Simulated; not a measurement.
# Sr2Nb2O7 (Cmc2_1): relaxation for a chemical potential

Wanted: Sr2Nb2O7 (Cmc2_1) at rest, in the settings of the defect cells.

Calculated with an electronic-structure code; plane-wave PAW DFT, PBEsol; relaxation of a reference phase for chemical potentials; PAW set soft_1.

## 1. The starting structure

Symmetry: Cmc2_1, No. 36, orthorhombic system. Conventional cell: a = 3.992 Å, b = 27.002 Å, c = 5.766 Å, α = 90.00°, β = 90.00°, γ = 90.00°. Sr has 7 O at 2.48 to 2.91 Å nearest. Nearest to Sr lie 12 O at 2.53 to 3.10 Å. Nb has 6 O at 1.84 to 2.34 Å nearest. Nearest to Nb lie 6 O at 1.85 to 2.30 Å. Nearest to O lie 2 Nb at 2.02 Å and 3 Sr at 2.70 to 3.04 Å. Nearest to O lie 2 Nb at 2.00 to 2.10 Å and 2 Sr at 2.53 Å. Farther neighbours and most contacts between anions are not listed.

## 2. Reference phase

Lattice and positions are set free, within the symmetry that the program keeps.

Input file pbesol/input.yaml:

```yaml
crystal:
  lattice:
    - [1.996001, -13.5011848, 0.0]
    - [1.996001, 13.5011848, 0.0]
    - [0.0, 0.0, 5.7655778]
  atoms:
    - { symbol: Sr, position: [0.29227939, 0.70772061, 0.03833928] }
    - { symbol: Sr, position: [0.70772061, 0.29227939, 0.53833928] }
    - { symbol: Sr, position: [0.44862919, 0.55137081, 0.47086721] }
    - { symbol: Sr, position: [0.55137081, 0.44862919, 0.97086721] }
    - { symbol: Nb, position: [0.83818974, 0.16181026, 0.50263112] }
    - { symbol: Nb, position: [0.16181026, 0.83818974, 0.00263112] }
    - { symbol: Nb, position: [0.0582347, 0.9417653, 0.4711439] }
    - { symbol: Nb, position: [0.9417653, 0.0582347, 0.9711439] }
    - { symbol: O, position: [0.45166091, 0.54833909, 0.94334317] }
    - { symbol: O, position: [0.54833909, 0.45166091, 0.44334317] }
    - { symbol: O, position: [0.90790494, 0.09209506, 0.66335283] }
    - { symbol: O, position: [0.09209506, 0.90790494, 0.16335283] }
    - { symbol: O, position: [0.80014635, 0.19985365, 0.76774056] }
    - { symbol: O, position: [0.19985365, 0.80014635, 0.26774056] }
    - { symbol: O, position: [0.21531953, 0.78468047, 0.79081469] }
    - { symbol: O, position: [0.78468047, 0.21531953, 0.29081469] }
    - { symbol: O, position: [0.99175268, 0.00824732, 0.22279418] }
    - { symbol: O, position: [0.00824732, 0.99175268, 0.72279418] }
    - { symbol: O, position: [0.88836989, 0.11163011, 0.17256826] }
    - { symbol: O, position: [0.11163011, 0.88836989, 0.67256826] }
    - { symbol: O, position: [0.34935227, 0.65064773, 0.4665248] }
    - { symbol: O, position: [0.65064773, 0.34935227, 0.9665248] }
basis:
  ecutwfc: 420
  xc_grid: 2
hamiltonian:
  xc: pbesol
  pseudopotentials: { kind: paw, paw: { folder: soft_1 }, xc_functional: pbe }
kpoints:
  mp_grid: { grid: [7, 7, 5] }
scf:
  occupations: { method: fermi_dirac, width: 0.01 }
  max_iter: 150
output:
  forces: true
  stress: true
relax:
  f_tol: 0.01
  max_steps: 60
  cell: {}
checkpoint:
  write: "../pbesol.run"
  compress: false
  write_wavefunctions: false
  write_every: 100000
```

On the command line:

```sh
> dft run input.yaml --threads 4 --pin off --max-ram 7536MiB --backend cpu --events-out ev --progress --plain --runs-dir out
```

Numbers of over 12 decimals in the logs are rounded to 6 here.

Log:

```text
[... repeated set-up lines and file paths are left out, and long positions are rounded to six places ...]
basis.fft_grid_basis auto: the FFT boxes are laid along the combinations [[1, 1, 0], [0, 1, 0], [0, 0, 1]] of the cell's own vectors, 3.992, 13.648 and 5.766 Å long. The dense box has 27×96×40 points. [...]
Engine: dft, aarch64-unknown-linux-gnu
Pseudopotentials: kind: paw
Pseudopotential: Sr, paw, valence charge 10, recommended cutoff 420 eV (normal), soft_1/Sr.paw
Pseudopotential: Nb, paw, valence charge 13, recommended cutoff 420 eV (normal), soft_1/Nb.paw
Pseudopotential: O, paw, valence charge 6, recommended cutoff 420 eV (normal), soft_1/O.paw
Functional definition: PBEsol
  exchange = pbesol_x
  correlation = pbesol_c
Crystal: 22 atoms, lattice volume = 310.746 Å³
Basis set: ecut = 420 eV, 6097 PW (Γ), FFT grids on a1+a2, a2, a3, exchange–correlation on 54×192×80 points (8 copies of the dense FFT grid, shifted against one another)
Bands: 110, of which v1, the nominal top of the filled ones, is band 88 counted from 1 (87 counted from 0)
Symmetry: 4 space group operations
Space group: Cmc21 (ITA 36), of the structure as read, at distance tolerance 6.8e-5 Å
k-points: 48 of 245 (time reversal used)
Non-local potential: Sr, projectors of the file, l = 0: 3, l = 1: 2, l = 2: 2
Non-local potential: Nb, projectors of the file, l = 0: 3, l = 1: 2, l = 2: 2, l = 3: 1
Non-local potential: O, projectors of the file, l = 0: 2, l = 1: 2, l = 2: 1
PAW form: soft (Blöchl's): semilocal exchange-correlation on the pseudo side does not see the compensation charge
PAW frozen core: Sr, regenerated for the run's functional, and the local potential with it (the file was generated under x = pbe(κ = 0.804, μ = 0.219515), c = pbe(β = 0.066725))
PAW frozen core: Nb, regenerated for the run's functional, and the local potential with it (the file was generated under x = pbe(κ = 0.804, μ = 0.219515), c = pbe(β = 0.066725))
PAW frozen core: O, regenerated for the run's functional, and the local potential with it (the file was generated under x = pbe(κ = 0.804, μ = 0.219515), c = pbe(β = 0.066725))
PAW one-centre angular grid: Sr, 110 points (default); XC on 64 Gauss nodes
PAW one-centre angular grid: Nb, 590 points (default); XC on 64 Gauss nodes
PAW one-centre angular grid: O, 110 points (default); XC on 64 Gauss nodes
Initial density: superposition of atomic densities (chi_scale 0.1, normalization cell, long waves kept (reshape's long-wave potential 0.12 eV rms))
Initial wavefunctions: pseudopotential atomic-orbital guess
Functional: x = pbesol(κ = 0.804, μ = 0.123457), c = pbesol(β = 0.046)
SCF iter   1: F=—  HF=-39840.495371 eV  |F-HF|=—  |Δ(HF+E_count)|=         —  Δρ=6.86e-2  dr2=2.72e1  ethr=3.10e-3  ⟨swp⟩=9.4  Hψ=29490  notcnv=0  defer=192
preconditioner: auto → Resta (q_TF=auto, 2.482 Å⁻¹)  ε∞=4.4  [insulator: Δε(μ)=3.604 eV  Ē_g=13.394 eV  σ=0.010 eV  W_gap=1.00  n_scr=78 (ndim 8)  ℏωp=24.6 eV  f_vac=0.000  D(μ)=0.00/eV (n_scr^D=0)  ε∞_Penn≈4.4]
SCF iter   2: F=—  HF=-39834.909036 eV  |F-HF|=—  |Δ(HF+E_count)|=    5.59e0  Δρ=3.67e-2  dr2=7.72e0  ethr=3.10e-3  ⟨swp⟩=3.2  Hψ=9509  notcnv=0  defer=737
SCF iter   3: F=—  HF=-39832.888864 eV  |F-HF|=—  |Δ(HF+E_count)|=    2.02e0  Δρ=7.91e-3  dr2=2.42e-1  ethr=3.10e-3  ⟨swp⟩=4.1  Hψ=9248  notcnv=0  defer=737
SCF iter   4: F=—  HF=-39832.876515 eV  |F-HF|=—  |Δ(HF+E_count)|=   1.23e-2  Δρ=3.27e-3  dr2=4.10e-2  ethr=1.38e-4  ⟨swp⟩=3.5  Hψ=10240  notcnv=0  defer=762
SCF iter   5: F=—  HF=-39832.879307 eV  |F-HF|=—  |Δ(HF+E_count)|=   2.79e-3  Δρ=9.99e-4  dr2=3.40e-3  ethr=2.33e-5  ⟨swp⟩=2.5  Hψ=7713  notcnv=0  defer=762
SCF iter   6: F=—  HF=-39832.881569 eV  |F-HF|=—  |Δ(HF+E_count)|=   2.26e-3  Δρ=3.66e-4  dr2=5.73e-4  ethr=1.93e-6  ⟨swp⟩=2.7  Hψ=7908  notcnv=0  defer=762
SCF iter   7: F=—  HF=-39832.881993 eV  |F-HF|=—  |Δ(HF+E_count)|=   4.24e-4  Δρ=1.20e-4  dr2=6.12e-5  ethr=3.26e-7  ⟨swp⟩=2.0  Hψ=7671  notcnv=0  defer=762
SCF iter   8: F=—  HF=-39832.882601 eV  |F-HF|=—  |Δ(HF+E_count)|=   6.08e-4  Δρ=3.86e-5  dr2=5.50e-6  ethr=3.48e-8  ⟨swp⟩=2.0  Hψ=8096  notcnv=0  defer=762
SCF iter   9: F=—  HF=-39832.882604 eV  |F-HF|=—  |Δ(HF+E_count)|=   2.25e-6  Δρ=1.48e-5  dr2=7.65e-7  ethr=3.13e-9  ⟨swp⟩=2.0  Hψ=8152  notcnv=0  defer=762
SCF iter  10: F=-39832.882604 eV  HF=-39832.882604 eV  |F-HF|=3.26e-8  |Δ(HF+E_count)|=   3.02e-7  Δρ=2.90e-6  dr2=3.71e-8  ethr=5.68e-11  ⟨swp⟩=3.1  Hψ=21148  notcnv=0
SCF 1 converged in 10 iterations: F = -39832.882604 eV  dr2 = 3.71e-8
  greatest PAW one-centre occupation: 0.998 electrons in one spin orbital (limit 2), on the Nb atom at site 7 (counted from 0), in its partial waves of l = 0
relax step   1: F+E_penalty+E_count = -39832.88260385 eV  Δ(F+E_penalty+E_count) = +0.000e0 eV  max|allowed force component| = 5.607e-1 eV/Å  Δτ_max = 0.0000 Å  P = -5.729 GPa  Ω = 310.746 Å³  (10 SCF iters, dr2 threshold 1.00e-7 eV, accepted)
[... the SCF cycles and remarks between the steps are left out from here to the last step ...]
relax step   2: F+E_penalty+E_count = -39833.07363908 eV  Δ(F+E_penalty+E_count) = -1.910e-1 eV  max|allowed force component| = 1.249e-1 eV/Å  Δτ_max = 0.0196 Å  P = +2.049 GPa  Ω = 295.931 Å³  energy of the carried Pulay correction = +3.170e-2 eV  (8 SCF iters, dr2 threshold 2.20e-6 eV, accepted)
relax step   3: F+E_penalty+E_count = -39833.09641958 eV  Δ(F+E_penalty+E_count) = -2.278e-2 eV  max|allowed force component| = 6.146e-2 eV/Å  Δτ_max = 0.0319 Å  P = -0.050 GPa  Ω = 301.543 Å³  energy of the carried Pulay correction = +1.951e-2 eV  (8 SCF iters, dr2 threshold 2.20e-6 eV, accepted)
relax step   4: F+E_penalty+E_count = -39833.10015429 eV  Δ(F+E_penalty+E_count) = -3.735e-3 eV  max|allowed force component| = 3.779e-2 eV/Å  Δτ_max = 0.0099 Å  P = -0.104 GPa  Ω = 301.226 Å³  energy of the carried Pulay correction = +2.020e-2 eV  (7 SCF iters, dr2 threshold 2.36e-7 eV, accepted)
relax step   5: F+E_penalty+E_count = -39833.10118307 eV  Δ(F+E_penalty+E_count) = -1.029e-3 eV  max|allowed force component| = 9.585e-2 eV/Å  Δτ_max = 0.0418 Å  P = -0.052 GPa  Ω = 301.539 Å³  energy of the carried Pulay correction = +1.952e-2 eV  (9 SCF iters, dr2 threshold 8.93e-8 eV, accepted)
relax step   6: F+E_penalty+E_count = -39833.10307473 eV  Δ(F+E_penalty+E_count) = -1.892e-3 eV  max|allowed force component| = 5.741e-2 eV/Å  Δτ_max = 0.0098 Å  P = +0.009 GPa  Ω = 301.500 Å³  energy of the carried Pulay correction = +1.960e-2 eV  (6 SCF iters, dr2 threshold 5.74e-7 eV, accepted)
relax step   7: F+E_penalty+E_count = -39833.10330748 eV  Δ(F+E_penalty+E_count) = -2.327e-4 eV  max|allowed force component| = 4.464e-2 eV/Å  Δτ_max = 0.0079 Å  P = +0.010 GPa  Ω = 301.649 Å³  energy of the carried Pulay correction = +1.928e-2 eV  (6 SCF iters, dr2 threshold 2.06e-7 eV, accepted)
relax step   8: F+E_penalty+E_count = -39833.10349709 eV  Δ(F+E_penalty+E_count) = -1.896e-4 eV  max|allowed force component| = 2.966e-2 eV/Å  Δτ_max = 0.0072 Å  P = +0.004 GPa  Ω = 301.725 Å³  energy of the carried Pulay correction = +1.912e-2 eV  (7 SCF iters, dr2 threshold 1.25e-7 eV, accepted)
relax step   9: F+E_penalty+E_count = -39833.10360845 eV  Δ(F+E_penalty+E_count) = -1.114e-4 eV  max|allowed force component| = 1.333e-2 eV/Å  Δτ_max = 0.0095 Å  P = -0.003 GPa  Ω = 301.764 Å³  energy of the carried Pulay correction = +1.904e-2 eV  (8 SCF iters, dr2 threshold 5.50e-8 eV, accepted)
relax step  10: F+E_penalty+E_count = -39833.10372245 eV  Δ(F+E_penalty+E_count) = -1.140e-4 eV  max|allowed force component| = 1.193e-2 eV/Å  Δτ_max = 0.0014 Å  P = +0.006 GPa  Ω = 301.730 Å³  energy of the carried Pulay correction = +1.911e-2 eV  (6 SCF iters, dr2 threshold 1.11e-8 eV, accepted)
relax step  11: F+E_penalty+E_count = -39833.10380651 eV  Δ(F+E_penalty+E_count) = -8.406e-5 eV  max|allowed force component| = 5.108e-3 eV/Å  Δτ_max = 0.0014 Å  P = +0.003 GPa  Ω = 301.705 Å³  energy of the carried Pulay correction = +1.916e-2 eV  (6 SCF iters, dr2 threshold 8.89e-9 eV, accepted)
relax step  12: F+E_penalty+E_count = -39833.08791603 eV  Δ(F+E_penalty+E_count) = +1.589e-2 eV  max|allowed force component| = 5.098e-3 eV/Å  Δτ_max = 0.0000 Å  P = -0.104 GPa  Ω = 301.705 Å³  stress off target by 1.19e-1 GPa  SCF on the basis re-selected at this cell (its energy is not comparable with the rows above)  (8 SCF iters)
relax step  13: F+E_penalty+E_count = -39833.08891997 eV  Δ(F+E_penalty+E_count) = -1.004e-3 eV  max|allowed force component| = 2.788e-2 eV/Å  Δτ_max = 0.0046 Å  P = +0.049 GPa  Ω = 301.250 Å³  energy of the carried Pulay correction = +9.708e-4 eV  (7 SCF iters, dr2 threshold 3.52e-8 eV, accepted)
relax step  14: F+E_penalty+E_count = -39833.08884883 eV  Δ(F+E_penalty+E_count) = +7.114e-5 eV  max|allowed force component| = 1.336e-2 eV/Å  Δτ_max = 0.0061 Å  P = +0.013 GPa  Ω = 301.328 Å³  energy of the carried Pulay correction = +8.036e-4 eV  (6 SCF iters, dr2 threshold 4.86e-8 eV, accepted)
relax step  15: F+E_penalty+E_count = -39833.08873493 eV  Δ(F+E_penalty+E_count) = +1.139e-4 eV  max|allowed force component| = 6.517e-3 eV/Å  Δτ_max = 0.0009 Å  P = -0.011 GPa  Ω = 301.386 Å³  energy of the carried Pulay correction = +6.814e-4 eV  (6 SCF iters, dr2 threshold 1.12e-8 eV, accepted)
iter 1 solved again at ethr=5.67e-7 eV; its pass at ethr=3.10e-3 eV (dr2=9.99e-4 eV) is discarded
SCF iter   1: F=—  HF=-39833.087646 eV  |F-HF|=—  |Δ(HF+E_count)|=         —  Δρ=7.88e-6  dr2=6.08e-8  ethr=5.67e-7  ⟨swp⟩=8.8  Hψ=42471  notcnv=0  defer=1
eigensolver tolerance schedule: the retry pair's looser diagonalisation over-reported the residual by 16415.96 of it (diagonalisation noise at an unbounded share of the residual, at the tolerance the schedule requests for it); [...]
SCF iter   2: F=—  HF=-39833.088080 eV  |F-HF|=—  |Δ(HF+E_count)|=   4.35e-4  Δρ=4.18e-6  dr2=2.20e-8  ethr=3.46e-11  ⟨swp⟩=4.0  Hψ=16878  notcnv=0  defer=1
SCF iter   3: F=—  HF=-39833.088080 eV  |F-HF|=—  |Δ(HF+E_count)|=   3.13e-9  Δρ=2.52e-6  dr2=5.48e-9  ethr=1.25e-11  ⟨swp⟩=2.6  Hψ=7745  notcnv=0  defer=1
SCF iter   4: F=—  HF=-39833.088080 eV  |F-HF|=—  |Δ(HF+E_count)|=   4.44e-9  Δρ=1.09e-6  dr2=2.91e-9  ethr=3.12e-12  ⟨swp⟩=2.0  Hψ=9297  notcnv=0  defer=1
SCF iter   5: F=-39833.088080 eV  HF=-39833.088080 eV  |F-HF|=7.28e-12  |Δ(HF+E_count)|=  4.29e-10  Δρ=1.76e-7  dr2=1.05e-10  ethr=1.00e-12  ⟨swp⟩=4.0  Hψ=21174  notcnv=0
SCF 16 converged in 5 iterations: F = -39833.088080 eV  dr2 = 1.05e-10
relax step  16: F+E_penalty+E_count = -39833.08808026 eV  Δ(F+E_penalty+E_count) = +6.547e-4 eV  max|allowed force component| = 6.517e-3 eV/Å  Δτ_max = 0.0000 Å  P = -0.013 GPa  Ω = 301.386 Å³  stress off target by 1.67e-2 GPa  SCF on the basis re-selected at this cell (its energy is not comparable with the rows above)  (5 SCF iters)
basis re-selected at this cell: Δ(F+E_penalty+E_count) = +6.547e-4 eV, ΔP = -0.002 GPa vs the last step (what re-selecting the basis moved, of the pressure what is left beyond the Pulay correction that the steps carried, after the strain that the cell walked [...]
SCF converged after 5 iterations
Free energy (F): -39833.088080 eV
Harris-Foulkes:  -39833.088080 eV  (|F-HF|=7.28e-12)
Internal energy: -39833.088080 eV  (E = F + TS)
E sigma→0 (E₀):  -39833.088080 eV
Fermi energy:    9.590144 eV
--- Per-component energies (eV) ---
  E_band       = -947.854101
  E_kinetic    = 4788.327570
  E_local      = -11978.326313  (includes V_loc(G=0)·N_el)
  E_nonlocal   = 2037.522827
  E_hartree    = 4075.337443
  E_xc         = -2352.365102
  E_vxc        = -2703.376748  (∫ρ·V_xc dr)
  E_paw        = -24854.066486  (= ΣΔE_a)
  E_vpaw       = -1242.686867  (= ΣTr[D̂ρ^β])
  E_aug_tail   = 0.010754  (compensation charges beyond the density's cutoff)
  E_ewald      = -11551.315034
  E_core_change = 1.786261  (= ΣΔE_core)
  E_smearing   = -0.000000  (= −TS)
  E_closure    = 0.000000  (closes the sum)
  Σ components = -39833.088080   (vs F -39833.088080, Δ=0.00e0)
--- Forces (eV/Å), atoms counted from 1 ---
  atom   1  Sr     0.00000000    -0.00110026     0.00004690
  atom   2  Sr     0.00000000     0.00110026     0.00004690
  atom   3  Sr     0.00000000    -0.00200346    -0.00155257
  atom   4  Sr     0.00000000     0.00200346    -0.00155257
  atom   5  Nb     0.00000000    -0.00412746     0.00006074
  atom   6  Nb    -0.00000000     0.00412746     0.00006074
  atom   7  Nb    -0.00000000     0.00651689     0.00240686
  atom   8  Nb    -0.00000000    -0.00651689     0.00240686
  atom   9  O      0.00000000     0.00176425    -0.00068772
  atom  10  O      0.00000000    -0.00176425    -0.00068772
  atom  11  O     -0.00000000     0.00328116    -0.00190533
  atom  12  O     -0.00000000    -0.00328116    -0.00190533
  atom  13  O      0.00000000     0.00004285    -0.00141828
  atom  14  O      0.00000000    -0.00004285    -0.00141828
  atom  15  O      0.00000000    -0.00024329     0.00098368
  atom  16  O      0.00000000     0.00024329     0.00098368
  atom  17  O      0.00000000     0.00030504     0.00019618
  atom  18  O      0.00000000    -0.00030504     0.00019618
  atom  19  O      0.00000000     0.00158354     0.00175443
  atom  20  O      0.00000000    -0.00158354     0.00175443
  atom  21  O      0.00000000     0.00198544     0.00011590
  atom  22  O      0.00000000    -0.00198544     0.00011590
  max |Σ_I F_I| component: 1.57e-6 eV/Å
--- Stress (GPa, compression-positive) ---
       -0.015881       0.000000       0.000000
        0.000000      -0.016710       0.000000
        0.000000       0.000000      -0.007712
  P = ⅓ Tr σ = -0.0134 GPa (-0.134 kbar)
--- Relaxed structure (14 steps of the walk, 14 accepted, 2 SCFs on fresh bases) ---
  F+E_penalty+E_count = -39833.08808026 eV   max|allowed force component| = 6.517e-3 eV/Å   (the final SCF, on the basis selected at the relaxed cell)
  cell:  # Å, volume = 301.3858 Å³
    - [1.974815, -13.414436, 0.0]
    - [1.974815, 13.414436, 0.0]
    - [0.0, 0.0, 5.688450]
  atoms:
    - { symbol: Sr, position: [0.290282, 0.709718, 0.030347] }
    - { symbol: Sr, position: [0.709718, 0.290282, 0.530347] }
    - { symbol: Sr, position: [0.448009, 0.551991, 0.471834] }
    - { symbol: Sr, position: [0.551991, 0.448009, 0.971834] }
    - { symbol: Nb, position: [0.838750, 0.161250, 0.498372] }
    - { symbol: Nb, position: [0.161250, 0.838750, -0.001628] }
    - { symbol: Nb, position: [0.057248, 0.942752, 0.473063] }
    - { symbol: Nb, position: [0.942752, 0.057248, 0.973063] }
    - { symbol: O, position: [0.452076, 0.547924, 0.947824] }
    - { symbol: O, position: [0.547924, 0.452076, 0.447824] }
    - { symbol: O, position: [0.907021, 0.092979, 0.671178] }
    - { symbol: O, position: [0.092979, 0.907021, 0.171178] }
    - { symbol: O, position: [0.799197, 0.200803, 0.760105] }
    - { symbol: O, position: [0.200803, 0.799197, 0.260105] }
    - { symbol: O, position: [0.213892, 0.786108, 0.782821] }
    - { symbol: O, position: [0.786108, 0.213892, 0.282821] }
    - { symbol: O, position: [0.993007, 0.006993, 0.224944] }
    - { symbol: O, position: [0.006993, 0.993007, 0.724944] }
    - { symbol: O, position: [0.890650, 0.109350, 0.182513] }
    - { symbol: O, position: [0.109350, 0.890650, 0.682513] }
    - { symbol: O, position: [0.349460, 0.650540, 0.467118] }
    - { symbol: O, position: [0.650540, 0.349460, 0.967118] }
```

Elapsed: 11 min, on 4 threads of Arm Neoverse V2, shared host; peak memory 1.7 GiB; 45 min of CPU time.

The steps of the relaxation:

```tsv
step	energy less that of the first step (eV)	largest force component (eV/Å)	pressure (GPa)	volume (Å³)
1	0.0000	0.5607	-5.73	310.75
2	-0.1910	0.1249	2.05	295.93
3	-0.2138	0.0615	-0.05	301.54
4	-0.2176	0.0378	-0.10	301.23
5	-0.2186	0.0959	-0.05	301.54
6	-0.2205	0.0574	0.01	301.50
7	-0.2207	0.0446	0.01	301.65
8	-0.2209	0.0297	0.00	301.72
9	-0.2210	0.0133	0.00	301.76
10	-0.2211	0.0119	0.01	301.73
11	-0.2212	0.0051	0.00	301.71
12	-0.2053	0.0051	-0.10	301.71
13	-0.2063	0.0279	0.05	301.25
14	-0.2062	0.0134	0.01	301.33
15	-0.2061	0.0065	-0.01	301.39
16*	-0.2055	0.0065	-0.01	301.39
```

Relaxation steps marked * repeat the geometry before them on a plane-wave basis chosen anew for their cell, so energy and pressure can jump there. The log counts 2 steps on a newly chosen plane-wave basis, not all of them marked here; energy and pressure can jump at such steps.

The run keeps the 4 symmetry operations that it works with, so distortions that break them were not tested.

```tsv
conventional cell, symmetrised	before	after	change
a (Å)	3.992	3.950	-1.1 %
b (Å)	27.002	26.829	-0.6 %
c (Å)	5.766	5.688	-1.3 %
volume (Å³/atom)	14.12	13.70	-3.0 %
```

The atoms that moved most (Å, as changes of fractional coordinates times the final cell):

```tsv
atom	dx	dy	dz	length
O20	0.000	0.061	0.057	0.083
O19	0.000	-0.061	0.057	0.083
Sr1	0.000	0.054	-0.045	0.070
Sr2	0.000	-0.054	-0.045	0.070
O16	0.000	-0.038	-0.045	0.059
O15	0.000	0.038	-0.045	0.059
O12	0.000	-0.024	0.045	0.050
O11	0.000	0.024	0.045	0.050
```

Final coordinates:

```
Sr Nb O
1.0
     1.97482  -13.41444    0.00000
     1.97482   13.41444    0.00000
     0.00000    0.00000    5.68845
Sr Nb O
4 4 14
Direct
  0.29028 0.70972 0.03035
  0.70972 0.29028 0.53035
  0.44801 0.55199 0.47183
  0.55199 0.44801 0.97183
  0.83875 0.16125 0.49837
  0.16125 0.83875 0.99837
  0.05725 0.94275 0.47306
  0.94275 0.05725 0.97306
  0.45208 0.54792 0.94782
  0.54792 0.45208 0.44782
  0.90702 0.09298 0.67118
  0.09298 0.90702 0.17118
  0.79920 0.20080 0.76011
  0.20080 0.79920 0.26011
  0.21389 0.78611 0.78282
  0.78611 0.21389 0.28282
  0.99301 0.00699 0.22494
  0.00699 0.99301 0.72494
  0.89065 0.10935 0.18251
  0.10935 0.89065 0.68251
  0.34946 0.65054 0.46712
  0.65054 0.34946 0.96712
```

Numbers from this step:

```
energy per atom on the program's zero : -1810.5949 eV
```

The relaxation ends with a largest force component of 0.0065 eV/Å and a pressure of -0.01 GPa.

## 3. Summary of results

```json
{
  "formation energy from Sr (fcc), Nb (bcc) and O (O2 molecule)": "-3.006 eV/atom",
  "volume per atom, start and end": "14.12 and 13.70 Å³",
  "cell vectors at the end, lengths": "13.559, 13.559, 5.688 Å"
}
```

In words: The cell shrank by 3.0 % in volume. First to last step the energy falls by 0.205 eV, across changes of basis; the largest move, 0.08 Å, is that of O20 and 1 other atom alike. The energy per atom is on the program's own zero and has a meaning only in differences between runs alike.

[Logs are printed without paths, hosts, clocks, repeated set-up lines and the standing remarks that a program may print on its own settings, such as how far it seeks lower states.]

[Elemental Th, Pa, Ac and Ra were run at their measured lattice, without relaxation.]

[Hosts, paths, dates, database ids (printed as entryN), source tags and the programs' standing remarks are cut or masked in the printed files.]
